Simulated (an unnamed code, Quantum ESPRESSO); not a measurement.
# SmP (Fm-3m): phonons by linear response, part 3 of 4

How does SmP (Fm-3m) vibrate, and is this structure a minimum?

Quantum ESPRESSO 7.5; DFT PBEsol, scalar-relativistic, plane waves, PseudoDojo norm-conserving, 4f in core pseudopotentials.

So far. Step 7 (Linear response on the mesh): The acoustic modes at Γ come out as far as 6.0 cm⁻¹ from zero, where they should vanish, a small numerical error. Step 9 (Interpolated phonon bands): All branches are real along the path. The relaxed cell has a = 5.712 Å (conventional setting).

**10. Sums over the zone**

Sums over the zone need many more wavevectors than were solved, so the interpolation is sampled on a dense mesh.

Input file matdyn.in:

```
 &input
    asr='crystal',
    flfrc='x.fc',
    dos=.true.,
    fldos='x.dos',
    nk1=14,
    nk2=14,
    nk3=14,
    deltaE=1.0,
    la2F=.true.,
 /
```

Command:

```
> matdyn.x -in matdyn.in > matdyn.out
```

Numbers of over 12 decimals in the logs are rounded to 6 here.

The program printed:

```text
[banner, memory and clock lines left out]
Program MATDYN v.7.5

 mass for atomic type   1 not given; uses mass from file x.fc
 mass for atomic type   2 not given; uses mass from file x.fc
 Norm of the difference between old and new effective charges:    0.000000

 Norm of the difference between old and new force-constants:   5.29857e-05

     Message from routine matdyn:
     Z* not found in file x.fc, TO-LO splitting at q=0 will be absent!
 Norm of the difference between old and new effective charges:    0.000000

 Norm of the difference between old and new force-constants:   0.00021539

 Norm of the difference between old and new effective charges:    0.000000

 Norm of the difference between old and new force-constants:   0.000359605

 Norm of the difference between old and new effective charges:    0.000000

 Norm of the difference between old and new force-constants:   0.000466596

 Norm of the difference between old and new effective charges:    0.000000

 Norm of the difference between old and new force-constants:   0.000920527

 Norm of the difference between old and new effective charges:    0.000000

 Norm of the difference between old and new force-constants:   0.00155126

 Norm of the difference between old and new effective charges:    0.000000

 Norm of the difference between old and new force-constants:   0.00216642

 Norm of the difference between old and new effective charges:    0.000000

 Norm of the difference between old and new force-constants:   0.00271362

 Norm of the difference between old and new effective charges:    0.000000

 Norm of the difference between old and new force-constants:   0.00320577

 Norm of the difference between old and new effective charges:    0.000000

 Norm of the difference between old and new force-constants:   0.00366747

 Norm of the difference between old and new effective charges:    0.000000

 Norm of the difference between old and new force-constants:   0.00411593

Note: The following floating-point exceptions are signalling: IEEE_UNDERFLOW_FLAG
```

Hardware: 1 thread of Arm Neoverse V2, shared host.

Read from the output:

| Item | Value |
| --- | --- |
| share of modes beyond 3i cm⁻¹ on the dense interpolated mesh | 0 |
| zero-point energy per atom | 34.7 meV |
| heat capacity at 300 K | 23.11 J/(mol atoms K) |
| vibrational entropy at 300 K | 31.36 J/(mol atoms K) |

Tetrahedra. The phonon density of states by wavenumber; read off at these points; values in 1/cm⁻¹/cell:

| wavenumber (cm⁻¹) | total | P | Sm |
| --- | --- | --- | --- |
| 0.0 | 0 | 0 | 0 |
| 10.0 | 3.0e-5 | 1.0e-5 | 3.0e-5 |
| 20.0 | 1.4e-4 | 2.0e-5 | 1.2e-4 |
| 30.0 | 8.3e-4 | 1.3e-4 | 7.0e-4 |
| 40.0 | 0.0018 | 2.7e-4 | 0.00153 |
| 50.0 | 0.00382 | 5.3e-4 | 0.00329 |
| 60.0 | 0.00672 | 8.6e-4 | 0.00586 |
| 70.0 | 0.0113 | 0.00128 | 0.00998 |
| 80.0 | 0.0166 | 0.00163 | 0.0149 |
| 90.0 | 0.0258 | 0.00209 | 0.0237 |
| 100.0 | 0.0465 | 0.0029 | 0.0436 |
| 110.0 | 0.0864 | 0.00273 | 0.0837 |
| 116.0 | 0.0813 | 0.00256 | 0.0787 |
| 120.0 | 0.00465 | 2.9e-4 | 0.00436 |
| 130.0 | 0.0198 | 7.5e-4 | 0.0191 |
| 136.0 | 0.0368 | 8.6e-4 | 0.0359 |
| 140.0 | 0.0319 | 8.5e-4 | 0.0310 |
| 150.0 | 0.0274 | 5.7e-4 | 0.0269 |
| 160.0 | 0.00673 | 1.3e-4 | 0.0066 |
| 170.0 | 0 | 0 | 0 |
| 180.0 | 0 | 0 | 0 |
| 190.0 | 0 | 0 | 0 |
| 200.0 | 0 | 0 | 0 |
| 210.0 | 0 | 0 | 0 |
| 220.0 | 0 | 0 | 0 |
| 230.0 | 0.00223 | 0.00187 | 3.6e-4 |
| 240.0 | 0.0378 | 0.0338 | 0.00397 |
| 250.0 | 0.0843 | 0.0795 | 0.00478 |
| 254.0 | 0.131 | 0.127 | 0.00433 |
| 260.0 | 0.0811 | 0.0772 | 0.00394 |
| 270.0 | 0.0172 | 0.0164 | 8.1e-4 |
| 280.0 | 0.0252 | 0.0244 | 7.5e-4 |
| 290.0 | 0.0368 | 0.0357 | 0.00111 |
| 292.0 | 0.0397 | 0.0385 | 0.00114 |
| 300.0 | 0.0225 | 0.0218 | 7.1e-4 |

Harmonic thermodynamic functions per atom, summed over the density of states scaled to three modes an atom; melting is ignored. Thermodynamic functions:

| T (K) | F_vib (meV/atom) | S (J/mol-atom/K) | C_V (J/mol-atom/K) |
| --- | --- | --- | --- |
| 0 | 34.7 | 0 | 0 |
| 50 | 34.31 | 2.753 | 6.247 |
| 100 | 31.1 | 9.789 | 14.38 |
| 200 | 14.1 | 22.35 | 21.14 |
| 300 | -13.98 | 31.36 | 23.11 |
| 400 | -50.14 | 38.13 | 23.88 |
| 500 | -92.54 | 43.51 | 24.25 |
| 600 | -140 | 47.95 | 24.46 |
| 700 | -191.7 | 51.73 | 24.59 |
| 800 | -247.1 | 55.02 | 24.67 |
| 900 | -305.6 | 57.93 | 24.73 |
| 1000 | -367 | 60.53 | 24.77 |

At 300 K the heat capacity has reached 93 % of the Dulong-Petit value.

**11. Cross-check with the unnamed code**

A second program on the same cell, potentials, cutoff and meshes tests the implementation of the phonon response, not its convergence. Its couplings are summed in its own way. Its k mesh is centred on Γ.

This step: DFT PBEsol, scalar-relativistic, plane waves, norm-conserving pseudopotentials, 4f in core (unnamed code).

Input file input.yaml:

```yaml
crystal:
  lattice:
    - [-2.856229434, 0.0, 2.856229434]
    - [0.0, 2.856229434, 2.856229434]
    - [-2.856229434, 2.856229434, 0.0]
  atoms:
    - { symbol: Sm, position: [0.0, 0.0, 0.0] }
    - { symbol: P, position: [0.5, 0.5, 0.5] }
kpoints:
  mp_grid: { grid: [12, 12, 12] }
hamiltonian:
  xc: pbesol
  pseudopotentials:
    kind: nc
    paw: { Sm: "pseudopotentials/pbe/nc/lanthanide_3plus/Sm.nc.paw" }
    accuracy: standard
scf:
  occupations: { method: cold, width: 0.27211 }
output:
  eigenvalues: true
basis:
  ecutwfc: 571.439
phonons:
  method: dfpt
  qmesh: [4, 4, 4]
  temperatures: { t_max: 1000, t_step: 50 }
  qpath:
    path:
      - [[0.0, 0.0, 0.0], [0.0, 0.5, 0.5], [0.0, 0.625, 0.375]]
      - [[-0.375, 0.375, 0.0], [0.0, 0.0, 0.0], [0.0, 0.5, 0.0], [-0.25, 0.5, 0.25], [0.0, 0.5, 0.5]]
    npoints: 12
  electrical_resistivity: { temperatures: [77, 300], mesh: [24, 24, 24] }
```

Command:

```
> dft run input.yaml --threads 4 --pin off --max-ram 8192MiB --backend cpu --events-out ev --progress --plain --runs-dir out
```

The program printed:

```text
Warning: basis.ecutwfc = 571.439 eV is below the records' recommended 680.284656 eV, and the density's cutoff is lower with it unless basis.ecutrho_ratio is high enough to keep the records' density cutoff: compare with a run at a higher cutoff
Warning: <dir> the record states the generating functional pbe (its physics header spells it `PBE`), which answers neither for hamiltonian.xc's functional nor for the pbesol family's — results may be inconsistent (PPs are generated against a specific XC)
Engine: dft, aarch64-unknown-linux-gnu
Pseudopotentials: kind: nc
Pseudopotential: Sm, nc, valence charge 11, recommended cutoff 680.284656 eV (normal), <dir>
Pseudopotential: P, nc, valence charge 5, recommended cutoff 598.650497 eV (normal), P.nc.paw (PseudoDojo's, or run here from an input of PseudoDojo's; its table is named by hamiltonian.pseudopotentials.accuracy)
Functional definition: PBEsol
  exchange = pbesol_x
  correlation = pbesol_c
Crystal: 2 atoms, lattice volume = 46.603 Å³
Basis set: ecut = 571.439 eV, 1459 PW (Γ), exchange–correlation on 64×64×64 points (8 copies of the dense FFT grid, shifted against one another)
Bands: 12, of which v1, the nominal top of the filled ones, is band 8 counted from 1 (7 counted from 0)
Symmetry: 48 space group operations
k-points: 72 of 1728
Non-local potential: Sm, projectors of the file, l = 0: 2, l = 1: 2, l = 2: 2, l = 3: 1
Non-local potential: P, projectors of the file, l = 0: 2, l = 1: 2, l = 2: 2
Initial density: superposition of atomic densities (chi_scale 0.1, normalization cell, long waves kept (reshape's long-wave potential 0.00 eV rms))
Initial wavefunctions: pseudopotential atomic-orbital guess
Functional: x = pbesol(κ = 0.804, μ = 0.123457), c = pbesol(β = 0.046)
SCF iter   1: F=—  HF=-1279.469495 eV  |F-HF|=—  |Δ(HF+E_count)|=         —  Δρ=2.10e-2  dr2=2.32e-1  ethr=3.10e-3  ⟨swp⟩=6.2  Hψ=5590  notcnv=0
preconditioner: auto → Kerker (q_TF=auto, 2.283 Å⁻¹)  [metal: Δε(μ)=0.145 eV  Ē_g=14.379 eV  σ=0.272 eV  W_gap=0.38  n_scr=14 (ndim 8)  ℏωp=20.4 eV  f_vac=0.000  D(μ)=0.18/eV (n_scr^D=0)]
SCF iter   2: F=—  HF=-1279.445325 eV  |F-HF|=—  |Δ(HF+E_count)|=   2.42e-2  S|Δr|=    0.00e0  Δρ=1.31e-2  dr2=8.17e-2  ethr=1.45e-3  ⟨swp⟩=1.2  Hψ=1457  notcnv=0
SCF iter   3: F=—  HF=-1279.436567 eV  |F-HF|=—  |Δ(HF+E_count)|=   8.76e-3  S|Δr|=    0.00e0  Δρ=1.86e-3  dr2=2.13e-3  ethr=5.11e-4  ⟨swp⟩=2.1  Hψ=1096  notcnv=0
SCF iter   4: F=—  HF=-1279.436573 eV  |F-HF|=—  |Δ(HF+E_count)|=   6.04e-6  S|Δr|=    0.00e0  Δρ=5.51e-4  dr2=1.33e-4  ethr=1.33e-5  ⟨swp⟩=2.2  Hψ=1190  notcnv=0
SCF iter   5: F=—  HF=-1279.436603 eV  |F-HF|=—  |Δ(HF+E_count)|=   3.00e-5  S|Δr|=    0.00e0  Δρ=7.76e-5  dr2=1.12e-6  ethr=8.30e-7  ⟨swp⟩=2.6  Hψ=1438  notcnv=0
SCF iter   6: F=—  HF=-1279.436604 eV  |F-HF|=—  |Δ(HF+E_count)|=   1.08e-6  S|Δr|=    0.00e0  Δρ=1.01e-5  dr2=3.83e-8  ethr=6.99e-9  ⟨swp⟩=2.4  Hψ=1441  notcnv=0
SCF iter   7: F=—  HF=-1279.436604 eV  |F-HF|=—  |Δ(HF+E_count)|=   5.97e-9  S|Δr|=    0.00e0  Δρ=1.59e-6  dr2=7.23e-10  ethr=2.39e-10  ⟨swp⟩=2.5  Hψ=1421  notcnv=0
SCF iter   8: F=—  HF=-1279.436604 eV  |F-HF|=—  |Δ(HF+E_count)|=  8.89e-11  S|Δr|=    0.00e0  Δρ=1.87e-7  dr2=1.63e-11  ethr=4.52e-12  ⟨swp⟩=2.3  Hψ=1484  notcnv=0
SCF iter   9: F=-1279.436604 eV  HF=-1279.436604 eV  |F-HF|=2.27e-13  |Δ(HF+E_count)|=  2.96e-12  S|Δr|=    0.00e0  Δρ=1.82e-8  dr2=1.10e-13  ethr=1.00e-12  ⟨swp⟩=6.7  Hψ=4497  notcnv=0
SCF 1 converged in 9 iterations: F = -1279.436604 eV  dr2 = 1.10e-13
Initial density: read from a saved state, or passed on in memory by an earlier SCF of this step, an earlier step, the calling program or the single point that the run made first
iter 1 solved again at ethr=6.73e-7 eV; its pass at ethr=3.10e-3 eV (dr2=1.08e-4 eV) is discarded
[...]
eigensolver tolerance schedule: the retry pair's looser diagonalisation over-reported the residual by 47967.30 of it (diagonalisation noise at an unbounded share of the residual, at the tolerance the schedule requests for it); recorded, not acted on — ethr = c·dr2/N_el stays at c = 1.0e-1
preconditioner: auto → Kerker (q_TF=auto, 2.283 Å⁻¹)  [metal: Δε(μ)=0.184 eV  Ē_g=14.336 eV  σ=0.272 eV  W_gap=0.46  n_scr=14 (ndim 8)  ℏωp=20.4 eV  f_vac=0.000  D(μ)=0.21/eV (n_scr^D=0)]
[...]
SCF iter   7: F=-1279.436604 eV  HF=-1279.436604 eV  |F-HF|=3.64e-12  |Δ(HF+E_count)|=  2.05e-12  S|Δr|=    0.00e0  Δρ=8.62e-8  dr2=4.71e-12  ethr=1.00e-12  ⟨swp⟩=2.5  Hψ=1852  notcnv=0
SCF 2 converged in 7 iterations: F = -1279.436604 eV  dr2 = 4.71e-12
phonons: the bands overlap, so this run is a metal and interpolates without the dipole-dipole term. If the crystal is really an insulator or semiconductor, its LO-TO splitting is missing
NSCF: frozen V_eff on 72 k-points
NSCF: frozen V_eff on 163 k-points
DFPT response loops at q = (0, 0, 0) (fractional): preconditioner auto → Kerker (q_TF=auto, 2.283 Å⁻¹) (partly filled bands, converged f_vac=0.000); β = 1.00, the filter's whole step (`scf.mixing.beta` (0.50) is not read by the response loops under this deck's `scf.mixing.preconditioner`; to damp them name `kerker` or `kerker_dos`, under which they read `scf.mixing.beta`, and type it under 1.00, their step now; both keys bind the ground state too); Broyden in place of MSR1
NSCF: frozen V_eff on 1872 k-points
DFPT response loops at q = (0, 0, 0.25) (fractional): mixed as the last ones told, above
NSCF: frozen V_eff on 952 k-points
DFPT response loops at q = (0, 0, -0.5) (fractional): mixed as the last ones told, above
NSCF: frozen V_eff on 1020 k-points
DFPT response loops at q = (0, 0.25, 0.25) (fractional): mixed as the last ones told, above
NSCF: frozen V_eff on 3456 k-points
DFPT response loops at q = (0, 0.25, -0.5) (fractional): mixed as the last ones told, above
NSCF: frozen V_eff on 1872 k-points
DFPT response loops at q = (0, 0.25, -0.25) (fractional): mixed as the last ones told, above
NSCF: frozen V_eff on 560 k-points
DFPT response loops at q = (0, -0.5, -0.5) (fractional): mixed as the last ones told, above
NSCF: frozen V_eff on 1020 k-points
DFPT response loops at q = (0.25, -0.5, -0.25) (fractional): mixed as the last ones told, above
SCF iter   1: F=—  HF=-1279.469495 eV  |F-HF|=—  |Δ(HF+E_count)|=         —  Δρ=2.10e-2  dr2=2.32e-1  ethr=3.10e-3  ⟨swp⟩=6.2  Hψ=5590  notcnv=0
SCF iter   2: F=—  HF=-1279.445325 eV  |F-HF|=—  |Δ(HF+E_count)|=   2.42e-2  S|Δr|=    0.00e0  Δρ=1.31e-2  dr2=8.17e-2  ethr=1.45e-3  ⟨swp⟩=1.2  Hψ=1457  notcnv=0
[...]
NSCF: frozen V_eff on 72 k-points
NSCF: frozen V_eff on 72 k-points
[...]
SCF converged after 9 iterations
Stability not checked: this state was not tested for a lower state beside it, because cold or Methfessel-Paxton smearing, or corrected tetrahedra, fill the levels in a way that the test cannot read (fill_not_monotonic; see scf.lower_state_search)
Free energy (F): -1279.436604 eV
Harris-Foulkes:  -1279.436604 eV  (|F-HF|=2.27e-13)
Internal energy: -1279.443337 eV  (E = F + TS)
E sigma→0 (E₀):  -1279.438849 eV
Entropy (-TS):   0.006733 eV (3.366 meV/atom)
Fermi energy:    9.941625 eV
Step filling:    the computed levels leave a gap of 0.0495 eV = 0.2 smearing widths at the electron count; against every level under it full and every level over it empty, smearing changes F+E_penalty+E_count by +1.058 meV and its σ→0 estimate by -1.186 meV
--- Per-component energies (eV) ---
  E_band       = -67.708244
  E_kinetic    = 327.920949
  E_local      = -488.018318  (includes V_loc(G=0)·N_el)
  E_nonlocal   = 61.825206
  E_hartree    = 139.733436
  E_xc         = -326.142865
  E_vxc        = -248.902951  (∫ρ·V_xc dr)
  E_ewald      = -994.761745
  E_smearing   = 0.006733  (= −TS)
  E_closure    = 0.000000  (closes the sum)
  Σ components = -1279.436604   (vs F -1279.436604, Δ=0.00e0)
--- Band table (eV; the first three rows and the last of 72) ---
  k-point 0: bands = [... 4 lower, -0.1797, 10.4986, 10.4986, 10.4986, 11.3717, 11.3717, 11.3717, 12.2283]
  k-point 1: bands = [... 4 lower, -0.0779, 9.8350, 10.0188, 10.0188, 11.5506, 11.5506, 11.6762, 12.8020]
  k-point 2: bands = [... 4 lower, 0.2090, 8.7580, 9.2932, 9.2932, 11.9326, 11.9326, 11.9748, 13.9515]
  k-point 71: bands = [... 4 lower, 1.0298, 7.7603, 8.1480, 8.1480, 12.9432, 12.9432, 14.5217, 15.4708]
--- Phonons (Γ-DFPT): 2 representative perturbations + reference (Σ response iterations 7) ---
  ASR residual: 1.274e-5 → 0.000e0 eV/Å²; symmetrization residual: 3.797e-8 eV/Å²
  ASR residual per site (eV/Å²): 2.75e-6 1.27e-5
  Γ frequencies (cm⁻¹): 0.00 0.00 0.00 227.41 227.41 227.41
--- Phonons (arbitrary-q DFPT): 8 irreducible q on the 4×4×4 mesh ---
  q = [0.0000, 0.0000, 0.0000] (star 1, of the zone-centre solve; hermiticity 1.55e-8, symmetrization 6.18e-15): -0.00 -0.00 -0.00 227.41 227.41 227.41
  q = [0.0000, 0.0000, 0.2500] (star 8, 2 solved perturbations on 936 of 1728 k-point pairs; hermiticity 1.56e-9, symmetrization 7.79e-10, the responses' own estimated error 1.3e-7 eV/Å²): 78.00 78.00 111.78 244.02 244.02 296.02
  q = [0.0000, 0.0000, -0.5000] (star 4, 2 solved perturbations on 476 of 1728 k-point pairs; hermiticity 5.76e-10, symmetrization 2.88e-10, the responses' own estimated error 1.2e-7 eV/Å²): 108.97 108.97 168.25 252.98 252.98 302.93
  q = [0.0000, 0.2500, 0.2500] (star 6, 4 solved perturbations in 1608 linear systems a pass and spin channel, the states on 510 of 1728 k-point pairs; hermiticity 1.71e-9, symmetrization 1.23e-9, the responses' own estimated error 1.6e-7 eV/Å²): 64.65 64.65 124.97 240.00 240.00 282.37
  q = [0.0000, 0.2500, -0.5000] (star 24, 4 solved perturbations in 5328 linear systems a pass and spin channel, the states on 1728 of 1728 k-point pairs; hermiticity 1.17e-9, symmetrization 2.40e-10, the responses' own estimated error 1.3e-7 eV/Å²): 104.36 113.60 139.96 245.90 261.71 285.51
  q = [0.0000, 0.2500, -0.2500] (star 12, 4 solved perturbations in 2892 linear systems a pass and spin channel, the states on 936 of 1728 k-point pairs; hermiticity 2.16e-9, symmetrization 1.19e-9, the responses' own estimated error 1.3e-7 eV/Å²): 89.53 109.51 149.13 255.39 257.69 293.45
  q = [0.0000, -0.5000, -0.5000] (star 3, 4 solved perturbations in 886 linear systems a pass and spin channel, the states on 280 of 1728 k-point pairs; hermiticity 1.86e-9, symmetrization 6.57e-11, the responses' own estimated error 1.2e-7 eV/Å²): 95.68 95.68 123.87 232.66 232.66 268.39
  q = [0.2500, -0.5000, -0.2500] (star 6, 4 solved perturbations in 1544 linear systems a pass and spin channel, the states on 510 of 1728 k-point pairs; hermiticity 1.50e-9, symmetrization 3.39e-10, the responses' own estimated error 1.3e-7 eV/Å²): 111.07 111.07 135.52 260.79 260.79 276.36
  sum rule: each row above includes the acoustic sum rule's correction from the zone centre's row sums; it moved no ω² by more than (0.33 cm⁻¹)²
  mesh force constants: q→R imaginary residual 2.76e-18; ASR residual 1.274e-5 → 0.000e0 eV/Å²; symmetrization residual 7.994e-15 eV/Å²
  interpolated dispersion: 74 rows × 6 modes
  density of states and harmonic sums: on the 20×20×20 q-mesh, interpolated from the force constants of a 4×4×4 supercell (no non-analytic term)
  largest difference from the sums on the solved wave vectors: F 1.23e-2 eV, S 1.63e-5 and C_V 4.01e-6 eV/K
  zero-point energy: 0.069380 eV/cell   skipped modes (ω ≤ 0): 3   left out of the sums: 6.25e-5 of the cell's modes: C_V's classical limit lies that fraction below 3 k_B per atom; for a crystal, a wire or a layer, F and S can be off by more, and a phonons.interpolated_qmesh denser along its periods is the remedy for the sampling
--- Electrical resistivity: potentials and phonons of a 4×4×4 supercell ---
  scattering by harmonic phonons alone, with no dipole-dipole term; scattering by other electrons, impurities, surfaces and spin disorder is left out, and so is spin–orbit coupling
  the resistivity is that of a variational response, whose dependence on the energy is improved iteratively
  at the Fermi level of each mesh (of a tensor a third of its trace):
           mesh   spin    states/(eV spin)  plasma energy (eV)         λ      λ_tr    ħω_log (meV)
       24×24×24                     0.1209              2.4920    0.1175    0.1278          24.568
       12×12×12                     0.1115              2.3107    0.1097    0.1167          25.073
          6×6×6                     0.1692              1.9821    0.1426    0.1492          26.379
  resistivity on the deck's mesh, µΩ·cm:
     T (K)       trace/3  mesh converged            xx            yy            zz    lowest order   relaxation time
     77.00      1.5596e0              no      1.5596e0      1.5596e0      1.5596e0        2.0880e0          1.5204e0
    300.00      2.1790e1              no      2.1790e1      2.1790e1      2.1790e1        2.2628e1          2.0505e1
  mean free path at 77 K (of a tensor a third of its trace): 435 nm by what each carries, 350 by the Fermi surface alone
  Hall coefficient in a weak field at 77 K (a third of the trace): 1.808e-9 m³/C (as a tensor it moves by 6.7 % between the two finest meshes); by each state's relaxation time: 1.073e-9 m³/C; by a constant relaxation time: -7.660e-10 m³/C
  mean free path at 300 K (of a tensor a third of its trace): 27.4 nm by what each carries, 25.1 by the Fermi surface alone
  Hall coefficient in a weak field at 300 K (a third of the trace): 6.982e-10 m³/C (as a tensor it moves by 22.7 % between the two finest meshes); by each state's relaxation time: 3.921e-10 m³/C; by a constant relaxation time: -8.131e-10 m³/C
  the resistivity times a path that all electrons share, by the Fermi surface of the deck's mesh alone (a third of the trace): 5.461e-15 Ω·m²
  not converged in the mesh (λ; λ_tr; the resistivity at 77 K by 4.99 %; the resistivity at 300 K by 6.34 %): between neighbouring meshes, the two finest first, λ moves by 6.64 % and 30.00 %, λ_tr by 8.67 % and 27.83 % and the resistivity by up to 6.34 % and 69.94 %; an estimate, no bound, puts it up to 4.6e-8 % above the Boltzmann equation's exact value after up to 4 iterations (at most 30 are made, fewer where the estimate is under 1.0e-6 % of each spin channel's own resistivity)
  vibrations of 64 cells: unjudged by the run; compare a larger repeat
  the changes of the potential over all sites missed a rigid shift's by 0.00 % (the site terms' by 0.00 %)
  at the force constants' own smearing the fine mesh and the k-points of their solves give squared frequencies that differ by 0.8 % of the larger at the most, at (0, -0.5, -0.5)
```

Wall time 6.6 min (4 threads); peak memory 4.8 GiB; 26 min of CPU time.

Numbers from this step:

```
sum-rule residual before enforcement                               : 1.27e-5 eV/Å²
electron-phonon coupling constant                                  : 0.1175
logarithmic mean frequency weighted by the coupling                : 285.1 K
highest optical zone-centre mode (no LO-TO term)                   : 227.4 cm⁻¹
lowest optical zone-centre mode                                    : 227.4 cm⁻¹
lowest mode on the q mesh (acoustic ones at the zone centre apart) : 64.65 cm⁻¹
zero-point energy per atom                                         : 34.69 meV
vibrational entropy at 300 K                                       : 31.38 J/(mol atoms K)
```

(Part 3 of 4 ends here.)

[Host names and launcher messages were left out of these logs when they were recorded.]

[Logs are printed without paths, hosts, clocks, repeated set-up lines and the standing remarks that a program may print on its own settings, such as how far it seeks lower states.]

[Hosts, paths, dates, database ids (printed as entryN), source tags and the programs' standing remarks are cut or masked in the printed files.]
